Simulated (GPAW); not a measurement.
Records of electronic-structure calculations.

**Bands by layer and vacuum level of trilayer T-PtS2**

The cell holds 9 atoms: 6 S and 3 Pt. Cell: a = 3.543 Å, b = 3.543 Å, c = 27.365 Å, α = 90.0°, β = 90.0°, γ = 120.0°. It derives from PtS2. How the cell was made: sheets cut from a layered crystal; 3 sheets.; then relaxed. Regions: L1, 1 atom (1 S); L2, 1 atom (1 Pt); L3, 1 atom (1 S); mid, 3 atoms (2 S and 1 Pt); rest, 3 atoms (2 S and 1 Pt). Vacuum lies along c.

```xyz
9
Lattice="3.5432 0.0000 0.0000 -1.7716 3.0685 0.0000 0.0000 0.0000 27.3652" Properties=species:S:1:pos:R:3
S     0.0000    2.0457   19.9384
Pt    0.0000    0.0000   18.7149
S     1.7716    1.0228   17.5076
S     0.0000    2.0457   14.8987
Pt    0.0000    0.0000   13.6826
S     1.7716    1.0228   12.4665
S     0.0000    2.0457    9.8576
Pt    0.0000    0.0000    8.6503
S     1.7716    1.0228    7.4268
```

```
method                        : DFT, PBEsol, PAW datasets of GPAW, plane waves, scalar-relativistic
program                       : GPAW 26.7.0
settings of one run           : cutoff 420 eV, 12×12×1 k-mesh, Fermi-Dirac occupations, smearing width 0.02 eV, gpaw pw, DOS method Gaussian, spectral half width 0.1 eV, supercell matrix ([1, 0, 0], [0, 1, 0], [0, 0, 1]), primitive lattice ([3.5432, 0.0, 0.0], [-1.7716, 3.068501, 0.0], [0.0, 0.0, 27.365215]) Å, weights of the smooth orbitals' Fourier coefficients, renormalised
cost                          : 2 runs, 6.6 min in all on 4 MPI ranks of AMD EPYC 9R45, shared host (the runs of this entry)
notes                         : Spin–orbit coupling is left out, which matters for the heavy atoms here. The affinity uses the Kohn–Sham gap, which is too small, so the true affinity is lower and the true ionisation potential usually higher.
ionisation potential          : 5.63 eV
electron affinity (Kohn–Sham) : 4.87 eV
```

The valence top of trilayer T-PtS2 lies 5.63 eV below the vacuum and the lowest empty level 4.87 eV. The gap on the path is indirect, from a point between K and Γ to a point between Γ and M.

[Logs are printed without paths, hosts, clocks, repeated set-up lines and the standing remarks that a program may print on its own settings, such as how far it seeks lower states.]

[Hosts, paths, dates, database ids (printed as entryN), source tags and the programs' standing remarks are cut or masked in the printed files.]

[Maps of the electrostatic potential energy from the unnamed code leave out the sawtooth potential of an applied field or a dipole correction, so their vacuum need not be flat; work functions include it.]
